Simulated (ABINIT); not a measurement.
## Beyond one shot: WS2 (Tungstenite)

Aim: iterate the self-energy on WS2 (Tungstenite) and follow the gap from cycle to cycle.

Program: ABINIT 10.8.3. Level of theory: PBEsol and many-body steps on it, plane waves. Results are calculated unless marked as measured.

### 1. The starting structure

Symmetry: P6_3/mmc, No. 194, hexagonal system. Conventional cell: a = 3.153 Å, b = 3.153 Å, c = 12.323 Å, α = 90.00°, β = 90.00°, γ = 120.00°. W has 6 S at 2.40 Å nearest. S has 3 W at 2.40 Å nearest. Farther neighbours and most contacts between anions are not listed.

The cell and positions come from the Crystallography Open Database and are kept as given unless a step says otherwise. Spin-orbit coupling is left out unless a step names it.

### 2. Empty states on the mesh, 3×3×1 mesh, 380 bands

This step: ABINIT 10.8.3; DFT, PBEsol, plane waves, norm-conserving pseudopotentials.

The sums over transitions need many empty states on a uniform mesh; this step solves for them.

Input file run.abi:

```
acell 3*1.0 Angstrom
rprim 
  3.153199999992 0.000000000002 0.000000000000
  -1.576599999998 2.730751303206 0.000000000000
  0.000000000000 0.000000000000 12.323000000000
ntypat 2
znucl 74 16
natom 6
typat 1 1 2 2 2 2
xred 
  0.333333333333 0.666666666667 0.250000000000
  0.666666666667 0.333333333333 0.750000000000
  0.333333333333 0.666666666667 0.622500000000
  0.666666666667 0.333333333333 0.122500000000
  0.333333333333 0.666666666667 0.877500000000
  0.666666666667 0.333333333333 0.377500000000
pp_dirpath "pseudos"
pseudos "W.upf, S.upf"
ecut 31
ngkpt 3 3 1
nshiftk 1
shiftk 0 0 0
kptopt 1
chksymbreak 0
iscf -2
irdden 1
istwfk *1
nband 380
nbdbuf 34
tolwfr 1e-09
nstep 60
prtvol 0
indata_prefix "in"
outdata_prefix "out"
tmpdata_prefix "tmp"
```

The run is started by

```
$ OMP_NUM_THREADS=1 mpirun -n 3 abinit run.abi > log
```

Numbers of over 12 decimals in the logs are rounded to 6 here.

Output:

```text
.Version 10.8.3 of ABINIT. v10.8.2 released Aug 2026.

 Symmetries : space group P6_3/m m c (#194); Bravais hP (primitive hexag.)
[... echo of the input left out ...]
== DATASET  1 ==================================================================
-   mpi_nproc: 3, omp_nthreads: 1 (-1 if OMP is not activated)

--- !DatasetInfo
iteration_state: {dtset: 1, }
dimensions: {natom: 6, nkpt: 3, mband: 380, nsppol: 1, nspinor: 1, nspden: 1, mpw: 5917, }
cutoff_energies: {ecut:  31.0, pawecutdg:  -1.0, }
[...]
4.50352    4.52183    4.53481    4.56258    4.56258    4.57428    4.61758    4.61760
   4.62089    4.63133    4.63136    4.67379    4.67456    4.70506    4.70984    4.71602
   4.72140    4.72342    4.73131    4.74735
 prteigrs : prtvol=0 or 1, do not print more k-points.

== END DATASET(S) ==============================================================
================================================================================

 -outvars: echo values of variables after computation  --------
            nband         380
             nkpt           3
          spgroup         194
 [... the other variables as echoed above ...]

 Calculation completed.
```

It took 2.9 min on 3 MPI ranks of Arm Neoverse V1, shared host; peak memory 0.36 GiB.

This step gave:

| Item | Value |
| --- | --- |
| gap | 1.282 eV |
| k of the valence top | 0, 0, 0 |
| k of the conduction bottom | 0.3333, 0.3333, 0 |
| least direct gap | 1.822 eV |
| k points computed | 3 |
| lowest point of the top converged band, above the valence top | 107.3658 eV |

On this mesh the gap is 1.282 eV.

The density comes from a self-consistent run that is not shown.

### 3. Screening, 3×3×1 mesh, 346 bands, screening to 179.6 eV

The RPA dielectric matrix is built and inverted for each q.

This step: RPA screening on PBEsol, plane waves, norm-conserving pseudopotentials.

Edit run.abi of step 2 so:

```diff
@@ -24,10 +24,11 @@
 chksymbreak 0
-iscf -2
-irdden 1
 istwfk *1
-nband 380
-nbdbuf 34
-tolwfr 1e-09
-nstep 60
-prtvol 0
+occopt 1
+irdwfk 1
+optdriver 3
+nband 346
+ecuteps 6.6
+inclvkb 2
+awtr 1
+symchi 1
 indata_prefix "in"
```

The run is started by

```
$ OMP_NUM_THREADS=1 mpirun -n 4 abinit run.abi > log
```

Output:

```text
.Version 10.8.3 of ABINIT. v10.8.2 released Aug 2026.

 Symmetries : space group P6_3/m m c (#194); Bravais hP (primitive hexag.)
[... echo of the input left out ...]
== DATASET  1 ==================================================================
-   mpi_nproc: 4, omp_nthreads: 1 (-1 if OMP is not activated)

--- !DatasetInfo
iteration_state: {dtset: 1, }
dimensions: {natom: 6, nkpt: 3, mband: 346, nsppol: 1, nspinor: 1, nspden: 1, mpw: 5917, }
cutoff_energies: {ecut:  31.0, pawecutdg:  -1.0, }
electrons: {nelect:   5.20000000E+01, charge:   0.00000000E+00, occopt:   1.00000000E+00, tsmear:   1.00000000E-02, }

 SCREENING: Calculation of the susceptibility and dielectric matrices

 Based on a program developped by R.W. Godby, V. Olevano, G. Onida, and L. Reining.
 Incorporated in ABINIT by V. Olevano, G.-M. Rignanese, and M. Torrent.
.Using double precision arithmetic ; gwpc =  8

[... cell and pseudopotentials left out ...]
--------------------------------------------------------------------------------

 ==== K-mesh for the wavefunctions ====
 Number of points in the irreducible wedge :     3
[... list of points left out ...]
 Together with 24 symmetry operations and time-reversal symmetry
 yields     9 points in the full Brillouin Zone.

 ==== Q-mesh for the screening function ====
 Number of points in the irreducible wedge :     3
[... list of points left out ...]
 Together with 24 symmetry operations and time-reversal symmetry
 yields     9 points in the full Brillouin Zone.

 setmesh: FFT mesh size selected  =    20x   20x   90
          total number of points  =        36000

 vcoul_init : cutoff-mode = AUXILIARY_FUNCTION
 q-points for optical limit:   1
     1)      0.000010    0.000020    0.000030

- screening: taking advantage of time-reversal symmetry
- Maximum band index for partially occupied states nbvw = 26
- Remaining bands to be divided among processors   nbcw = 320
- Number of bands treated by each node ~80

 Number of electrons calculated from density =   52.0000; Expected =   52.0000
 average of density, n =  0.072620
 r_s =    1.4869
 omega_plasma =   25.9946 [eV]

 calculating chi0 at frequencies [eV] :
  1    0.000000E+00    0.000000E+00
  2    0.000000E+00    2.599465E+01

--------------------------------------------------------------------------------
  q-point number  1        q = ( 0.000000, 0.000000, 0.000000) [r.l.u.]
--------------------------------------------------------------------------------
[... chi0 elements left out ...]
 For q-point:  0.000010 0.000020 0.000030
  dielectric constant =  17.6192
  dielectric constant without local fields =  19.7546

  Average fulfillment of the sum rule on Im[epsilon] for q-point    1 :     92.48  [%]
[... wings left out ...]
  q-point number  2        q = ( 0.333333, 0.000000, 0.000000) [r.l.u.]
--------------------------------------------------------------------------------
[... chi0 elements left out ...]
  Average fulfillment of the sum rule on Im[epsilon] for q-point    2 :     90.93  [%]

 [... 1 further q-points ...]
```

Elapsed: 87 s, on 4 MPI ranks; peak memory 1.4 GiB; 5.8 min of CPU time.

Numbers from this step:

```
ε∞ with local fields, on this mesh, along the program's q direction : 17.62
the same without local fields                                       : 19.75
plasma frequency                                                    : 25.99 eV
plane waves in the screening matrix                                 : 573
```

Local fields lower ε∞ by 11 %. On a Γ-centred mesh this coarse the value itself is usually too large, while a short band sum pulls it down.

### 4. G0W0

The self-energy is evaluated for the states that the input lists, and the levels follow from it, in one-shot runs by the linearised quasiparticle equation.

This step: G0W0 on PBEsol, plane waves, norm-conserving pseudopotentials.

Edit run.abi of step 3 so:

```diff
@@ -27,8 +27,17 @@
 irdwfk 1
-optdriver 3
+optdriver 4
 nband 346
+gwcalctyp 0
+ecutsigx 31
+symsigma 1
+nkptgw 2
+kptgw 
+  0.0000000000 0.0000000000 0.0000000000
+  0.3333333333 0.3333333333 0.0000000000
+bdgw 
+  25 28
+  25 28
 ecuteps 6.6
-inclvkb 2
-awtr 1
-symchi 1
+irdscr 1
+ppmodel 1
 indata_prefix "in"
```

Output:

```text
.Version 10.8.3 of ABINIT. v10.8.2 released Aug 2026.

 Symmetries : space group P6_3/m m c (#194); Bravais hP (primitive hexag.)
[... echo of the input left out ...]
== DATASET  1 ==================================================================
-   mpi_nproc: 4, omp_nthreads: 1 (-1 if OMP is not activated)

--- !DatasetInfo
iteration_state: {dtset: 1, }
dimensions: {natom: 6, nkpt: 3, mband: 346, nsppol: 1, nspinor: 1, nspden: 1, mpw: 5917, }
cutoff_energies: {ecut:  31.0, pawecutdg:  -1.0, }
electrons: {nelect:   5.20000000E+01, charge:   0.00000000E+00, occopt:   1.00000000E+00, tsmear:   1.00000000E-02, }

 SIGMA: Calculation of the GW corrections

 Based on a program developped by R.W. Godby, V. Olevano, G. Onida, and L. Reining.
 Incorporated in ABINIT by V. Olevano, G.-M. Rignanese, and M. Torrent.
.Using double precision arithmetic ; gwpc =  8

[... cell and pseudopotentials left out ...]
--------------------------------------------------------------------------------

 ==== K-mesh for the wavefunctions ====
 Number of points in the irreducible wedge :     3
[... list of points left out ...]
 Together with 24 symmetry operations and time-reversal symmetry
 yields     9 points in the full Brillouin Zone.

 ==== Q-mesh for screening function ====
 Number of points in the irreducible wedge :     3
[... list of points left out ...]
 Together with 24 symmetry operations and time-reversal symmetry
 yields     9 points in the full Brillouin Zone.

 vcoul_init : cutoff-mode = AUXILIARY_FUNCTION
 q-points for optical limit:   1
     1)      0.000010    0.000020    0.000030
 setmesh: FFT mesh size selected  =    25x   25x  120
          total number of points  =        75000

 Number of electrons calculated from density =   52.0000; Expected =   52.0000
 average of density, n =  0.072620
 r_s =    1.4869
 omega_plasma =   25.9946 [eV]

 === KS Band Gaps ===
  >>>> For spin  1
   Minimum direct gap =   1.8224 [eV], located at k-point      :   0.3333  0.3333  0.0000
   Fundamental gap    =   1.2821 [eV], Top of valence bands at :   0.0000  0.0000  0.0000
                                       Bottom of conduction at :   0.3333  0.3333  0.0000
 SIGMA fundamental parameters:
 PLASMON POLE MODEL  1
 number of plane-waves for SigmaX                 5885
 number of plane-waves for SigmaC and W            573
 number of plane-waves for wavefunctions          5885
 number of bands                                   346
 number of independent spin polarizations            1
 number of spinorial components                      1
 number of k-points in IBZ                           3
 number of q-points in IBZ                           3
 number of symmetry operations                      24
 number of k-points in BZ                            9
 number of q-points in BZ                            9
 number of frequencies for dSigma/dE                 9
 frequency step for dSigma/dE [eV]                0.25
 number of omega for Sigma on real axis              0
 max omega for Sigma on real axis  [eV]           0.00
 zcut for avoiding poles [eV]                     0.10

 EPSILON^-1 parameters (SCR file):
 dimension of the eps^-1 matrix on file            573
 dimension of the eps^-1 matrix used               573
 number of plane-waves for wavefunctions          5885
 number of bands                                   346
 number of q-points in IBZ                           3
 number of frequencies                               2
 number of real frequencies                          1
 number of imag frequencies                          1

 matrix elements of self-energy operator (all in [eV])

 Perturbative Calculation

--- !SelfEnergy_ee
iteration_state: {dtset: 1, }
kpoint     : [   0.000,    0.000,    0.000, ]
spin       : 1
KS_gap     :    2.304
QP_gap     :    2.794
Delta_QP_KS:    0.490
data: !SigmaeeData |
     Band     E0 <VxcDFT>   SigX SigC(E0)      Z dSigC/dE  Sig(E)    E-E0       E
       25   8.206 -14.435 -15.631   0.953   0.785  -0.274 -14.626  -0.190   8.015
       26   9.465 -15.511 -16.398   0.656   0.781  -0.281 -15.691  -0.180   9.284
       27  11.769 -15.148 -10.309  -4.443   0.783  -0.277 -14.838   0.310  12.079
       28  11.769 -15.148 -10.309  -4.443   0.783  -0.277 -14.838   0.310  12.079

--- !SelfEnergy_ee
iteration_state: {dtset: 1, }
kpoint     : [   0.333,    0.333,    0.000, ]
spin       : 1
KS_gap     :    1.822
QP_gap     :    2.512
Delta_QP_KS:    0.690
data: !SigmaeeData |
     Band     E0 <VxcDFT>   SigX SigC(E0)      Z dSigC/dE  Sig(E)    E-E0       E
       25   8.707 -15.009 -16.255   1.014   0.783  -0.277 -15.191  -0.183   8.524
       26   8.925 -15.438 -16.630   0.975   0.782  -0.279 -15.608  -0.169   8.755
       27  10.747 -16.355 -11.215  -4.475   0.782  -0.279 -15.835   0.521  11.267
       28  10.747 -16.355 -11.215  -4.475   0.782  -0.279 -15.835   0.521  11.267

== END DATASET(S) ==============================================================
================================================================================

 -outvars: echo values of variables after computation  --------
           etotal      0.0000000000E+00
            nband         346
             nkpt           3
          spgroup         194
 [... the other variables as echoed above ...]

 Calculation completed.
```

Elapsed: 42 s, on 4 MPI ranks; peak memory 1.3 GiB.

This step gave:

```
G0W0 gap on the points computed              : 1.983 eV
starting gap on the mesh                     : 1.282 eV
k of the valence top                         : 0, 0, 0
k of the conduction bottom                   : 0.3333, 0.3333, 0
Z at the valence top                         : 0.781
Z at the conduction bottom                   : 0.782
least direct G0W0 gap on the computed points : 2.512 eV
```

The gap on the mesh goes from 1.28 eV to 1.98 eV, a correction of +0.70 eV.

### 5. evGW0, cycle 1

This step: evGW0 on PBEsol, plane waves, norm-conserving pseudopotentials.

Edit run.abi of step 4 so:

```diff
@@ -29,12 +29,14 @@
 nband 346
-gwcalctyp 0
+gwcalctyp 10
 ecutsigx 31
 symsigma 1
-nkptgw 2
+nkptgw 3
 kptgw 
   0.0000000000 0.0000000000 0.0000000000
+  0.3333333333 0.0000000000 0.0000000000
   0.3333333333 0.3333333333 0.0000000000
 bdgw 
-  25 28
-  25 28
+  13 32
+  13 32
+  13 32
 ecuteps 6.6
```

Output:

```text
.Version 10.8.3 of ABINIT. v10.8.2 released Aug 2026.

 Symmetries : space group P6_3/m m c (#194); Bravais hP (primitive hexag.)
[... echo of the input left out ...]
== DATASET  1 ==================================================================
-   mpi_nproc: 4, omp_nthreads: 1 (-1 if OMP is not activated)

--- !DatasetInfo
iteration_state: {dtset: 1, }
dimensions: {natom: 6, nkpt: 3, mband: 346, nsppol: 1, nspinor: 1, nspden: 1, mpw: 5917, }
cutoff_energies: {ecut:  31.0, pawecutdg:  -1.0, }
electrons: {nelect:   5.20000000E+01, charge:   0.00000000E+00, occopt:   1.00000000E+00, tsmear:   1.00000000E-02, }

 SIGMA: Calculation of the GW corrections

 Based on a program developped by R.W. Godby, V. Olevano, G. Onida, and L. Reining.
 Incorporated in ABINIT by V. Olevano, G.-M. Rignanese, and M. Torrent.
.Using double precision arithmetic ; gwpc =  8

[... cell and pseudopotentials left out ...]
--------------------------------------------------------------------------------

 ==== K-mesh for the wavefunctions ====
 Number of points in the irreducible wedge :     3
[... list of points left out ...]
 Together with 24 symmetry operations and time-reversal symmetry
 yields     9 points in the full Brillouin Zone.

 ==== Q-mesh for screening function ====
 Number of points in the irreducible wedge :     3
[... list of points left out ...]
 Together with 24 symmetry operations and time-reversal symmetry
 yields     9 points in the full Brillouin Zone.

 vcoul_init : cutoff-mode = AUXILIARY_FUNCTION
 q-points for optical limit:   1
     1)      0.000010    0.000020    0.000030
 setmesh: FFT mesh size selected  =    25x   25x  120
          total number of points  =        75000

 Number of electrons calculated from density =   52.0000; Expected =   52.0000
[...]
--- !SelfEnergy_ee
iteration_state: {dtset: 1, }
kpoint     : [   0.333,    0.000,    0.000, ]
spin       : 1
KS_gap     :    3.392
QP_gap     :    3.959
Delta_QP_KS:    0.567
data: !SigmaeeData |
     Band     E_DFT   <VxcDFT>   E(N-1)  <Hhartree>   SigX  SigC[E(N-1)]    Z     dSigC/dE  Sig[E(N)]  DeltaE  E(N)_pert E(N)_diago
[...]
--- !SelfEnergy_ee
iteration_state: {dtset: 1, }
kpoint     : [   0.333,    0.333,    0.000, ]
spin       : 1
KS_gap     :    1.822
QP_gap     :    2.512
Delta_QP_KS:    0.690
data: !SigmaeeData |
     Band     E_DFT   <VxcDFT>   E(N-1)  <Hhartree>   SigX  SigC[E(N-1)]    Z     dSigC/dE  Sig[E(N)]  DeltaE  E(N)_pert E(N)_diago
[...]
31    12.787   -15.829    12.787    28.616   -10.463    -4.851     0.781    -0.280   -15.426     0.402    13.190    13.303
       32    12.787   -15.829    12.787    28.616   -10.463    -4.851     0.781    -0.280   -15.426     0.402    13.190    13.306

 New Fermi energy :        3.793711E-01 Ha ,    1.032321E+01 eV

 === QP Band Gaps ===
  >>>> For spin  1
   Minimum direct gap =   2.7049 [eV], located at k-point      :   0.3333  0.3333  0.0000
   Fundamental gap    =   2.1789 [eV], Top of valence bands at :   0.0000  0.0000  0.0000
                                       Bottom of conduction at :   0.3333  0.3333  0.0000

 writing QP data on file : out_QPS

 Convergence of QP corrections
 >>>>> For spin  1 <<<<<
.  kptgw no:  1; Maximum DeltaE = (   0.000   0.000) for band index:  3
.  kptgw no:  2; Maximum DeltaE = (   0.296  -0.000) for band index:  9
.  kptgw no:  3; Maximum DeltaE = (   0.375   0.000) for band index: 10

== END DATASET(S) ==============================================================
================================================================================

 -outvars: echo values of variables after computation  --------
           etotal      0.0000000000E+00
            nband         346
             nkpt           3
          spgroup         194
 [... the other variables as echoed above ...]

 Calculation completed.
```

The job ended after 5.8 min (4 MPI ranks; peak memory 1.5 GiB).

This step gave:

```yaml
quasiparticle_gap_on_the_points_computed: 2.179 eV
gap_of_the_density_functional_on_the_mesh: 1.282 eV
k_of_the_valence_top: 0, 0, 0
k_of_the_conduction_bottom: 0.3333, 0.3333, 0
z_at_the_valence_top: 0.781
z_at_the_conduction_bottom: 0.782
least_direct_quasiparticle_gap_on_the_computed_points: 2.705 eV
```

Against G0W0 in ABINIT (3×3×1 mesh, 346 bands, screening to 179.6 eV, Godby-Needs plasmon pole), the gap moves by +0.196 eV. This first cycle still uses the starting levels; it takes the full correction, at all points of the mesh, and its linearised value is 1.983 eV.

### 6. evGW0, cycle 2

The corrected levels of the last cycle go back in.

Edit run.abi of step 5 so:

```diff
@@ -44,2 +44,3 @@
 ppmodel 1
+irdqps 1
 indata_prefix "in"
```

Output:

```text
.Version 10.8.3 of ABINIT. v10.8.2 released Aug 2026.

 Symmetries : space group P6_3/m m c (#194); Bravais hP (primitive hexag.)
[... echo of the input left out ...]
== DATASET  1 ==================================================================
-   mpi_nproc: 4, omp_nthreads: 1 (-1 if OMP is not activated)

--- !DatasetInfo
iteration_state: {dtset: 1, }
dimensions: {natom: 6, nkpt: 3, mband: 346, nsppol: 1, nspinor: 1, nspden: 1, mpw: 5917, }
cutoff_energies: {ecut:  31.0, pawecutdg:  -1.0, }
[...]
Convergence of QP corrections
 >>>>> For spin  1 <<<<<
.  kptgw no:  1; Maximum DeltaE = ( -13.670  -0.004) for band index:  1
.  kptgw no:  2; Maximum DeltaE = (   0.073   0.005) for band index: 16
.  kptgw no:  3; Maximum DeltaE = (  -0.063   0.000) for band index: 10

== END DATASET(S) ==============================================================
================================================================================

 -outvars: echo values of variables after computation  --------
           etotal      0.0000000000E+00
            nband         346
             nkpt           3
          spgroup         194
 [... the other variables as echoed above ...]

 Calculation completed.
```

Elapsed: 5.9 min, on 4 MPI ranks; peak memory 1.5 GiB; 23 min of CPU time.

This step gave:

```yaml
quasiparticle_gap_on_the_points_computed: 2.048 eV
gap_of_the_density_functional_on_the_mesh: 1.282 eV
k_of_the_valence_top: 0, 0, 0
k_of_the_conduction_bottom: 0.3333, 0.3333, 0
least_direct_quasiparticle_gap_on_the_computed_points: 2.576 eV
```

Against the cycle before, the gap moves by −0.131 eV.

(Continued in part 2 of 3.)

[Paths, hosts, dates, memory and timing lines, banners, echoed tables and standing remarks are left out of the program output.]

[Logs are printed without paths, hosts, clocks, repeated set-up lines and the standing remarks that a program may print on its own settings, such as how far it seeks lower states.]

[Runs of the session that timed out or met a known fault of the program may be left out.]

[Hosts, paths, dates, database ids (printed as entryN), source tags and the programs' standing remarks are cut or masked in the printed files.]

[G0W0 gaps are taken among the corrected bands and points alone; a level outside them can change the order at an edge.]

[Where the unnamed code stands beside ABINIT at settings called matched, ABINIT's density can come from a denser mesh and the files from another edition; pairs whose starting gaps differed by over 0.03 eV were left out, so agreement reads better than it is.]
